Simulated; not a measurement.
# Collinear magnetic orders of EuSi3Ni

Aim: find out whether EuSi3Ni carries moments, and which collinear order costs least.

Method: PBEsol with U = 6 eV on Eu f; plane-wave spin-polarised DFT, collinear, default PAW files, self-consistent single point.

## (1) The structure

Symmetry: I4mm, No. 107, tetragonal system. The conventional cell has a = 4.129 Å, b = 4.129 Å, c = 9.575 Å, α = 90.00°, β = 90.00°, γ = 90.00°. Nearest to Eu lie 12 Si at 3.04 to 3.20 Å and 5 Ni at 3.26 to 3.35 Å. Nearest to Si lie 2 Ni at 2.30 Å and 6 Si at 2.55 to 2.92 Å and 4 Eu at 3.12 to 3.20 Å. Nearest to Si lie 1 Ni at 2.29 Å and 4 Si at 2.55 Å and 4 Eu at 3.04 Å. Nearest to Ni lie 5 Si at 2.29 to 2.30 Å and 5 Eu at 3.26 to 3.35 Å. Farther neighbours are not listed.

## (2) Run 1 (ferro ++)

The first start has every moment pointing the same way.

File input.yaml:

```yaml
crystal:
  lattice:
    - [-2.06472071, 2.06472071, 4.78771846]
    - [2.06472071, -2.06472071, 4.78771846]
    - [2.06472071, 2.06472071, -4.78771846]
  atoms:
    - { symbol: Eu, position: [0.98565035, 0.98565035, 0.0], spin: 7.0 }
    - { symbol: Si, position: [0.74090589, 0.24090589, 0.5] }
    - { symbol: Si, position: [0.24090589, 0.74090589, 0.5] }
    - { symbol: Si, position: [0.39658321, 0.39658321, 0.0] }
    - { symbol: Ni, position: [0.63595466, 0.63595466, 0.0], spin: 1.0 }
magnetization:
  spin_polarized: true
kpoints:
  mp_grid: { grid: [14, 14, 14] }
hamiltonian:
  xc: pbesol
  hubbard:
    sites: [{ species: Eu, l: f, u_eff: 6.0 }]
    projectors: ortho-atomic
scf:
  occupations: { method: fermi_dirac, width: 0.1 }
  lower_state_search: "off"
checkpoint:
  write: ground.run
  compress: false
  write_wavefunctions: false
  write_every: 100000
output:
  write_density: true
  write_potential: true
  elf: true
  volumetric_format: npy
```

The run is started by

```sh
dft run input.yaml --threads 4 --pin off --max-ram 8192MiB --backend cpu --events-out ev --progress --plain --runs-dir out
```

Numbers of over 12 decimals in the logs are rounded to 6 here.

What it wrote:

```text
Engine: dft, x86_64-unknown-linux-gnu
Pseudopotentials: kind: paw
Pseudopotential: Eu, paw, valence charge 17, recommended cutoff 420 eV (normal), Eu.paw
Pseudopotential: Si, paw, valence charge 4, recommended cutoff 420 eV (normal), Si.paw
Pseudopotential: Ni, paw, valence charge 18, recommended cutoff 420 eV (normal), Ni.paw
Functional definition: PBEsol
  exchange = pbesol_x
  correlation = pbesol_c
Crystal: 5 atoms, lattice volume = 81.642 Å³
Basis set: ecut = 420 eV, 1629 PW (Γ)
Bands: 33, of which v1, the nominal top of the filled ones, is band 24 counted from 1 (23 counted from 0)
Symmetry: 8 space group operations
Space group: I4mm (ITA 107), of the structure as read, at distance tolerance 4.3e-5 Å
Magnetic group: BNS 107.227 (UNI 887), of the structure as read, at distance tolerance 4.3e-5 Å
k-points: 244 of 2744 (time reversal used)
Non-local potential: Eu, projectors of the file, l = 0: 3, l = 1: 2, l = 2: 2, l = 3: 3
Non-local potential: Si, projectors of the file, l = 0: 2, l = 1: 2, l = 2: 2
Non-local potential: Ni, projectors of the file, l = 0: 3, l = 1: 2, l = 2: 3, l = 3: 1
PAW form: soft (Blöchl's): semilocal exchange-correlation on the pseudo side does not see the compensation charge
PAW frozen core: Eu, regenerated for the run's functional, and the local potential with it (the file was generated under x = pbe(κ = 0.804, μ = 0.219515), c = pbe(β = 0.066725))
PAW frozen core: Si, regenerated for the run's functional, and the local potential with it (the file was generated under x = pbe(κ = 0.804, μ = 0.219515), c = pbe(β = 0.066725))
PAW frozen core: Ni, regenerated for the run's functional, and the local potential with it (the file was generated under x = pbe(κ = 0.804, μ = 0.219515), c = pbe(β = 0.066725))
PAW one-centre angular grid: Eu, 590 points (default); XC on 64 Gauss nodes
PAW one-centre angular grid: Si, 110 points (default); XC on 64 Gauss nodes
PAW one-centre angular grid: Ni, 590 points (default); XC on 64 Gauss nodes
Initial density: superposition of atomic densities (chi_scale 0.1, normalization cell)
Starting moments: Σ|m| = 8 μB on 2 of 5 sites
Initial wavefunctions: pseudopotential atomic-orbital guess
Functional: x = pbesol(κ = 0.804, μ = 0.123457), c = pbesol(β = 0.046)
SCF iter   1: F=—  HF=-16335.239825 eV  |F-HF|=—  |Δ(HF+E_count)|=         —  Δρ=2.22e-1 (↑2.22e-1 ↓1.87e-1)  dr2=6.88e0  dr2_m=3.01e1  M=7.273 μB ∫|m|=7.484 μB  β_m=0.30  ethr=3.10e-3  ⟨swp⟩=6.6  Hψ=71551  notcnv=0
preconditioner: auto → Kerker (q_TF=auto, 2.488 Å⁻¹)  [metal: Δε(μ)=0.001 eV  Ē_g=10.359 eV  σ=0.100 eV  W_gap=0.00  n_scr=22 (ndim 8)  ℏωp=25.0 eV  f_vac=0.000  D(μ)=1.45/eV (n_scr^D=10)]
spin=Collinear: Kerker preconditioning applied to the charge; magnetization (m = ρ↑ − ρ↓) channel mixes plain (no charge-response kernel on spin).
SCF iter   2: F=—  HF=-16335.898081 eV  |F-HF|=—  |Δ(HF+E_count)|=   6.58e-1  Δρ=1.55e-1 (↑1.55e-1 ↓1.23e-1)  dr2=1.65e0  dr2_m=1.41e1  M=7.198 μB ∫|m|=7.430 μB  β_m=0.30  ethr=3.10e-3  ⟨swp⟩=3.2  Hψ=34551  notcnv=0  defer=1090
SCF iter   3: F=—  HF=-16336.347969 eV  |F-HF|=—  |Δ(HF+E_count)|=   4.50e-1  Δρ=1.01e-1 (↑1.01e-1 ↓9.36e-2)  dr2=1.58e0  dr2_m=6.83e0  M=7.094 μB ∫|m|=7.327 μB  β_m=0.30  ethr=3.10e-3  ⟨swp⟩=2.9  Hψ=28676  notcnv=0  defer=1047
SCF iter   4: F=—  HF=-16336.407356 eV  |F-HF|=—  |Δ(HF+E_count)|=   5.94e-2  Δρ=6.57e-2 (↑5.95e-2 ↓6.57e-2)  dr2=1.31e-1  dr2_m=2.90e0  M=7.000 μB ∫|m|=7.247 μB  β_m=0.30  ethr=3.10e-3  ⟨swp⟩=3.5  Hψ=27699  notcnv=0  defer=955
SCF iter   5: F=—  HF=-16336.661136 eV  |F-HF|=—  |Δ(HF+E_count)|=   2.54e-1  Δρ=6.34e-2 (↑6.34e-2 ↓4.58e-2)  dr2=2.78e-1  dr2_m=2.21e0  M=7.064 μB ∫|m|=7.286 μB  β_m=0.30  ethr=2.79e-4  ⟨swp⟩=3.0  Hψ=33620  notcnv=0  defer=963
SCF iter   6: F=—  HF=-16336.608024 eV  |F-HF|=—  |Δ(HF+E_count)|=   5.31e-2  Δρ=3.35e-2 (↑3.35e-2 ↓3.27e-2)  dr2=2.67e-2  dr2_m=8.12e-1  M=6.981 μB ∫|m|=7.211 μB  β_m=0.30  ethr=2.79e-4  ⟨swp⟩=3.3  Hψ=32722  notcnv=0  defer=966
SCF iter   7: F=—  HF=-16336.647655 eV  |F-HF|=—  |Δ(HF+E_count)|=   3.96e-2  Δρ=2.49e-2 (↑1.99e-2 ↓2.49e-2)  dr2=2.84e-2  dr2_m=3.72e-1  M=6.938 μB ∫|m|=7.173 μB  β_m=0.30  ethr=5.68e-5  ⟨swp⟩=2.5  Hψ=28089  notcnv=0  defer=963
SCF iter   8: F=—  HF=-16336.661230 eV  |F-HF|=—  |Δ(HF+E_count)|=   1.36e-2  Δρ=1.74e-2 (↑1.71e-2 ↓1.74e-2)  dr2=1.21e-3  dr2_m=2.22e-1  M=6.940 μB ∫|m|=7.170 μB  β_m=0.30  ethr=5.68e-5  ⟨swp⟩=1.9  Hψ=20496  notcnv=0  defer=959
Mixer restart at iter 8: flushing history
spin-set hold released at iteration 8 (site moments contracting): the magnetisation degrees of freedom join the quasi-Newton model from the next iteration; the mixer history was flushed
SCF iter   9: F=—  HF=-16336.671673 eV  |F-HF|=—  |Δ(HF+E_count)|=   1.04e-2  Δρ=1.28e-2 (↑1.28e-2 ↓1.23e-2)  dr2=1.87e-4  dr2_m=1.18e-1  M=6.931 μB ∫|m|=7.159 μB  β_m=0.65  ethr=2.58e-6  ⟨swp⟩=2.1  Hψ=25982  notcnv=0  defer=959
SCF iter  10: F=—  HF=-16336.690184 eV  |F-HF|=—  |Δ(HF+E_count)|=   1.85e-2  Δρ=6.25e-3 (↑4.71e-3 ↓6.25e-3)  dr2=6.83e-2  dr2_m=1.61e-3  M=6.892 μB ∫|m|=7.125 μB  β_m=0.45  ethr=3.98e-7  ⟨swp⟩=3.6  Hψ=40135  notcnv=0  defer=959
SCF iter  11: F=—  HF=-16336.683516 eV  |F-HF|=—  |Δ(HF+E_count)|=   6.67e-3  Δρ=1.47e-3 (↑1.47e-3 ↓9.26e-4)  dr2=1.79e-4  dr2_m=1.06e-3  M=6.900 μB ∫|m|=7.132 μB  β_m=0.73  ethr=3.98e-7  ⟨swp⟩=3.3  Hψ=39107  notcnv=0  defer=832
SCF iter  12: F=—  HF=-16336.683689 eV  |F-HF|=—  |Δ(HF+E_count)|=   1.73e-4  Δρ=7.18e-4 (↑6.34e-4 ↓7.18e-4)  dr2=2.05e-4  dr2_m=2.83e-4  M=6.900 μB ∫|m|=7.136 μB  β_m=0.84  ethr=3.80e-7  ⟨swp⟩=2.0  Hψ=27397  notcnv=0  defer=832
SCF iter  13: F=—  HF=-16336.683905 eV  |F-HF|=—  |Δ(HF+E_count)|=   2.15e-4  Δρ=1.08e-3 (↑1.08e-3 ↓2.80e-4)  dr2=8.83e-4  dr2_m=1.99e-4  M=6.893 μB ∫|m|=7.133 μB  β_m=0.63  ethr=3.80e-7  ⟨swp⟩=2.0  Hψ=27294  notcnv=0  defer=832  recentre
SCF iter  14: F=—  HF=-16336.683680 eV  |F-HF|=—  |Δ(HF+E_count)|=   2.25e-4  Δρ=3.26e-4 (↑3.26e-4 ↓2.63e-4)  dr2=3.33e-5  dr2_m=5.61e-5  M=6.898 μB ∫|m|=7.136 μB  β_m=0.74  ethr=3.80e-7  ⟨swp⟩=2.0  Hψ=26181  notcnv=0  defer=832
SCF iter  15: F=—  HF=-16336.683662 eV  |F-HF|=—  |Δ(HF+E_count)|=   1.89e-5  Δρ=8.70e-5 (↑5.20e-5 ↓8.70e-5)  dr2=3.63e-6  dr2_m=2.75e-6  M=6.896 μB ∫|m|=7.137 μB  β_m=0.87  ethr=7.09e-8  ⟨swp⟩=2.1  Hψ=21701  notcnv=0  defer=832
SCF iter  16: F=—  HF=-16336.683661 eV  |F-HF|=—  |Δ(HF+E_count)|=   1.83e-7  Δρ=1.74e-5 (↑5.73e-6 ↓1.74e-5)  dr2=2.63e-7  dr2_m=4.54e-8  M=6.896 μB ∫|m|=7.137 μB  β_m=0.93  ethr=7.72e-9  ⟨swp⟩=1.7  Hψ=19290  notcnv=0  defer=832
SCF iter  17: F=-16336.683661 eV  HF=-16336.683661 eV  |F-HF|=7.77e-10  |Δ(HF+E_count)|=   1.61e-8  Δρ=1.30e-6 (↑1.30e-6 ↓6.92e-7)  dr2=9.14e-10  dr2_m=6.40e-10  M=6.896 μB ∫|m|=7.137 μB  ethr=2.13e-10  ⟨swp⟩=10.4  Hψ=68243  notcnv=0
SCF 1 converged in 17 iterations: F = -16336.683661 eV  dr2 = 9.14e-10
  greatest PAW one-centre occupation: 1.001 electrons in one spin orbital (limit 2), on the Ni atom at site 4 (counted from 0), in its partial waves of l = 1
SCF converged after 17 iterations
Magnetization: 6.8958 μB (26.9479 up, 20.0521 down)
Absolute magnetization: 7.1388 μB (∫|ρ↑−ρ↓|, with the PAW one-centre terms)
Spin contamination: 0.1411 ħ² per cell (⟨S²⟩ above its minimum at these occupations)
Per-site moments (μB) at R_I (Å): [(6.813901, 1.254808), (-0.018600, 0.947225), (-0.018600, 0.947225), (-0.015829, 0.945486), (-0.023551, 0.945486)]
Free energy (F): -16336.683661 eV
Harris-Foulkes:  -16336.683661 eV  (|F-HF|=7.77e-10)
Internal energy: -16336.630577 eV  (E = F + TS)
E sigma→0 (E₀):  -16336.657119 eV
Entropy (-TS):   -0.053085 eV (-10.617 meV/atom)
Fermi energy:    12.538114 eV
--- Per-component energies (eV) ---
  E_band       = -294.594371
  E_kinetic    = 765.668420
  E_local      = -6969.564880  (includes V_loc(G=0)·N_el)
  E_nonlocal   = 1186.193721
  E_hartree    = 2977.631343
  E_xc         = -430.546479
  E_vxc        = -460.214667  (∫ρ·V_xc dr)
  E_hubbard    = 0.404908  (on-site DFT+U / exact-exchange correction)
  E_vhub       = -19.884573  (the Hubbard potential's part of the band-sum identity)
  E_paw        = -9377.241844  (= ΣΔE_a)
  E_vpaw       = -752.055670  (= ΣTr[D̂ρ^β])
  E_aug_tail   = 0.000505  (compensation charges beyond the density's cutoff)
  E_ewald      = -4490.055074
  E_core_change = 0.878802  (= ΣΔE_core)
  E_smearing   = -0.053085  (= −TS)
  E_closure    = 0.000000  (closes the sum)
  Σ components = -16336.683661   (vs F -16336.683661, Δ=0.00e0)
--- Band table (eV; the first three rows and the last of 488) ---
  k-point 0 ↑: bands = [... 20 lower, 10.8190, 10.9286, 10.9286, 11.0091, 11.1209, 11.1666, 13.1225, 13.2019, ... 5 higher]
  k-point 1 ↑: bands = [... 20 lower, 10.8455, 10.9248, 10.9308, 11.0466, 11.1823, 11.2029, 12.5803, 12.5895, ... 5 higher]
  k-point 2 ↑: bands = [... 20 lower, 10.9106, 10.9192, 10.9404, 11.0623, 11.2583, 11.2828, 11.7171, 12.4829, ... 5 higher]
  k-point 243 ↓: bands = [... 20 lower, 13.9500, 13.9500, 15.0465, 15.6061, 16.0634, 16.0634, 16.4064, 16.4973, ... 5 higher]
Occupation matrices written to <dir>
```

Run time: 49 s. Hardware: 4 threads of Intel Xeon Platinum 8488C (Sapphire Rapids), shared host; peak memory 1.4 GiB.

Site moment by atom:

| atom | site moment (μB) |
| --- | --- |
| Eu1 | 6.81 |
| Si2 | -0.02 |
| Si3 | -0.02 |
| Si4 | -0.02 |
| Ni5 | -0.02 |

The run ends ferromagnetic, with moments up to 6.81 μB; some typed moments fell under 0.15 μB.

Spin density in the ac plane of the conventional cell at fractional y = 0.000, with atoms of Eu and Si and Ni within 0.2 Å of it.

Ten even steps from '0' (0 e/Å³) to '9' (13 e/Å³), each cell a mean:
```
94100000000027
21000000000001
00000000000000
00000000000000
00000000000000
00000000000000
00000000000000
00000000000000
00000000000000
00000000000000
00000000000000
00000000000000
00000000000000
00000000000000
00000000000000
00000000000000
00000000000000
00000000000000
00000000000000
00000000000000
00000000000000
00000000000000
10000000000001
73000000000015
```
Columns run along a (4.1 Å), rows up along c (9.6 Å), edges of the conventional cell, whose origin can differ from the input's. Atoms in or near the plane, at fractional coordinates: Eu at (0.00, 0.99), Si at (0.50, 0.74), Si at (0.50, 0.24), Si at (0.00, 0.40), Ni at (0.00, 0.64).

Valence density in the ac plane of the conventional cell at fractional y = 0.000, with atoms of Eu and Si and Ni within 0.2 Å of it. It is the smooth field of the valence electrons, not physical close to the nuclei.

Values in e/Å³, 24 rows by 14 columns, each cell a mean:
```
13  8  3  1  0  0  0  0  0  0  0  2  5 11
 5  4  2  1  0  0  0  0  0  0  0  1  2  5
 1  1  0  0  0  0  0  0  0  0  0  0  1  1
 0  0  0  0  0  0  0  0  0  0  0  0  0  0
 0  0  0  0  0  0  0  0  0  0  0  0  0  0
 0  0  0  0  0  0  0  0  0  0  0  0  0  0
 1  1  0  0  0  0  0  0  0  0  0  0  1  1
16  7  2  1  0  0  0  0  0  0  0  1  3 12
47 18  3  1  0  0  0  0  0  0  0  1  7 32
18  8  2  0  0  0  0  0  0  0  0  1  3 13
 2  1  0  0  0  0  0  0  0  0  0  0  1  1
 1  0  0  0  0  0  0  0  0  0  0  0  0  0
 0  0  0  0  0  0  0  0  0  0  0  0  0  0
 0  0  0  0  0  0  0  0  0  0  0  0  0  0
 0  0  0  0  0  0  0  0  0  0  0  0  0  0
 0  0  0  0  0  0  0  0  0  0  0  0  0  0
 0  0  0  0  0  0  0  0  0  0  0  0  0  0
 0  0  0  0  0  0  0  0  0  0  0  0  0  0
 0  0  0  0  0  0  0  0  0  0  0  0  0  0
 0  0  0  0  0  0  0  0  0  0  0  0  0  0
 0  0  0  0  0  0  0  0  0  0  0  0  0  0
 1  1  0  0  0  0  0  0  0  0  0  0  0  1
 4  3  1  0  0  0  0  0  0  0  0  1  2  3
11  7  3  1  0  0  0  0  0  0  0  2  5  9
```
Columns run along a (4.1 Å), rows up along c (9.6 Å), edges of the conventional cell, whose origin can differ from the input's. Atoms in or near the plane, at fractional coordinates: Eu at (0.00, 0.99), Si at (0.50, 0.74), Si at (0.50, 0.24), Si at (0.00, 0.40), Ni at (0.00, 0.64).

ELF in the ac plane of the conventional cell at fractional y = 0.000, with atoms of Eu and Si and Ni within 0.2 Å of it. It is the smooth field of the valence electrons, not physical close to the nuclei.

Ten even steps from '0' (0.06) to '9' (0.78), each cell a mean:
```
16971000004893
89841123102699
76311467521246
11124799863111
12357766676422
23478534368632
22369645588522
53248976896324
85226999984236
53224666653124
22233322233222
66654200135666
99985210147899
55787533468865
43799877789853
35899999999974
67899976899876
55577544467655
22356445356432
00246766776310
00025799863100
54201466521135
99730012101589
37961000003895
```
Columns run along a (4.1 Å), rows up along c (9.6 Å), edges of the conventional cell, whose origin can differ from the input's. Atoms in or near the plane, at fractional coordinates: Eu at (0.00, 0.99), Si at (0.50, 0.74), Si at (0.50, 0.24), Si at (0.00, 0.40), Ni at (0.00, 0.64).

## (3) Start 2: ferri +−

Opposed moments come next; the k mesh has the same density, so that energies compare.

Edit input.yaml of step 2 so:

```diff
@@ -10,3 +10,3 @@
     - { symbol: Si, position: [0.39658321, 0.39658321, 0.0] }
-    - { symbol: Ni, position: [0.63595466, 0.63595466, 0.0], spin: 1.0 }
+    - { symbol: Ni, position: [0.63595466, 0.63595466, 0.0], spin: -1.0 }
 magnetization:
@@ -28,6 +28 @@
   write_every: 100000
-output:
-  write_density: true
-  write_potential: true
-  elf: true
-  volumetric_format: npy
```

What it wrote:

```text
[...]
Crystal: 5 atoms, lattice volume = 81.642 Å³
Basis set: ecut = 420 eV, 1629 PW (Γ)
Bands: 33, of which v1, the nominal top of the filled ones, is band 24 counted from 1 (23 counted from 0)
Symmetry: 8 space group operations
[...]
k-points: 244 of 2744 (time reversal used)
[...]
Starting moments: Σ|m| = 8 μB on 2 of 5 sites
[...]
SCF iter   1: F=—  HF=-16335.313010 eV  |F-HF|=—  |Δ(HF+E_count)|=         —  Δρ=2.31e-1 (↑2.31e-1 ↓1.72e-1)  dr2=6.76e0  dr2_m=2.98e1  M=7.065 μB ∫|m|=7.579 μB  β_m=0.30  ethr=3.10e-3  ⟨swp⟩=6.6  Hψ=72190  notcnv=0
[...]
SCF iter  17: F=-16336.683661 eV  HF=-16336.683661 eV  |F-HF|=1.88e-9  |Δ(HF+E_count)|=   2.22e-8  Δρ=1.75e-6 (↑8.85e-7 ↓1.75e-6)  dr2=2.67e-9  dr2_m=7.55e-10  M=6.896 μB ∫|m|=7.137 μB  ethr=2.13e-10  ⟨swp⟩=8.8  Hψ=71894  notcnv=0
SCF 1 converged in 17 iterations: F = -16336.683661 eV  dr2 = 2.67e-9
[...]
SCF converged after 17 iterations
Magnetization: 6.8958 μB (26.9479 up, 20.0521 down)
Absolute magnetization: 7.1388 μB (∫|ρ↑−ρ↓|, with the PAW one-centre terms)
[...]
Per-site moments (μB) at R_I (Å): [(6.813897, 1.254808), (-0.018599, 0.947225), (-0.018599, 0.947225), (-0.015827, 0.945486), (-0.023567, 0.945486)]
Free energy (F): -16336.683661 eV
[...]
Internal energy: -16336.630577 eV  (E = F + TS)
E sigma→0 (E₀):  -16336.657119 eV
Entropy (-TS):   -0.053085 eV (-10.617 meV/atom)
Fermi energy:    12.538122 eV
[...]
Occupation matrices written to <dir>
```

It took 47 s on 4 threads; peak memory 1.4 GiB; 2.9 min of CPU time.

Site moment by atom:

| atom | site moment (μB) |
| --- | --- |
| Eu1 | 6.81 |
| Si2 | -0.02 |
| Si3 | -0.02 |
| Si4 | -0.02 |
| Ni5 | -0.02 |

The run ends ferromagnetic, with moments up to 6.81 μB; some typed moments fell under 0.15 μB.

## (4) Order 3, typed as antiferro q=(0,1/2,0) +−+−

Wavevectors q are in fractions of the reciprocal vectors of the first cell as typed.

The cell is doubled to 10 atoms to hold this order.

input.yaml, the sections that differ from step 3:

```yaml
crystal:
  lattice:
    - [-2.06472071, 2.06472071, 4.78771846]
    - [4.12944142, -4.12944142, 9.57543692]
    - [2.06472071, 2.06472071, -4.78771846]
  atoms:
    - { symbol: Eu, position: [0.98565035, 0.492825175, 0.0], spin: 7.0 }
    - { symbol: Eu, position: [0.98565035, 0.992825175, 0.0], spin: -7.0 }
    - { symbol: Si, position: [0.74090589, 0.120452945, 0.5] }
    - { symbol: Si, position: [0.74090589, 0.620452945, 0.5] }
    - { symbol: Si, position: [0.24090589, 0.370452945, 0.5] }
    - { symbol: Si, position: [0.24090589, 0.870452945, 0.5] }
    - { symbol: Si, position: [0.39658321, 0.198291605, 0.0] }
    - { symbol: Si, position: [0.39658321, 0.698291605, 0.0] }
    - { symbol: Ni, position: [0.63595466, 0.31797733, 0.0], spin: 1.0 }
    - { symbol: Ni, position: [0.63595466, 0.81797733, 0.0], spin: -1.0 }
kpoints:
  mp_grid: { grid: [14, 7, 14] }
# magnetization, hamiltonian, scf, checkpoint: as in step 3
```

What it wrote:

```text
[...]
Crystal: 10 atoms, lattice volume = 163.283 Å³
Basis set: ecut = 420 eV, 3225 PW (Γ)
Bands: 66, of which v1, the nominal top of the filled ones, is band 47 counted from 1 (46 counted from 0)
Symmetry: 2 space group operations
[...]
k-points: 372 of 1372 (time reversal used)
[...]
Starting moments: Σ|m| = 16 μB on 4 of 10 sites
[...]
Free energy (F): -32673.359566 eV
[...]
Internal energy: -32673.252303 eV  (E = F + TS)
E sigma→0 (E₀):  -32673.305934 eV
Entropy (-TS):   -0.107263 eV (-10.726 meV/atom)
Fermi energy:    12.539089 eV
[...]
Occupation matrices written to <dir>
[key lines of the parts left out:]
SCF converged after 18 iterations
Magnetization: 0.0000 μB (47.0000 up, 47.0000 down)
```

The job ended after 3.8 min (4 threads; peak memory 6.2 GiB; 15 min of CPU time).

(Continued in part 2 of 2.)

[Logs and program files are shortened in this print: banners, set-up blocks, solver, clock and traceback lines can be left out without a mark of their own.]

[Logs are printed without paths, hosts, clocks, repeated set-up lines and the standing remarks that a program may print on its own settings, such as how far it seeks lower states.]

[Hosts, paths, dates, database ids (printed as entryN), source tags and the programs' standing remarks are cut or masked in the printed files.]

[Where a cell is said to come from a database of computed structures, the database is the Materials Project.]
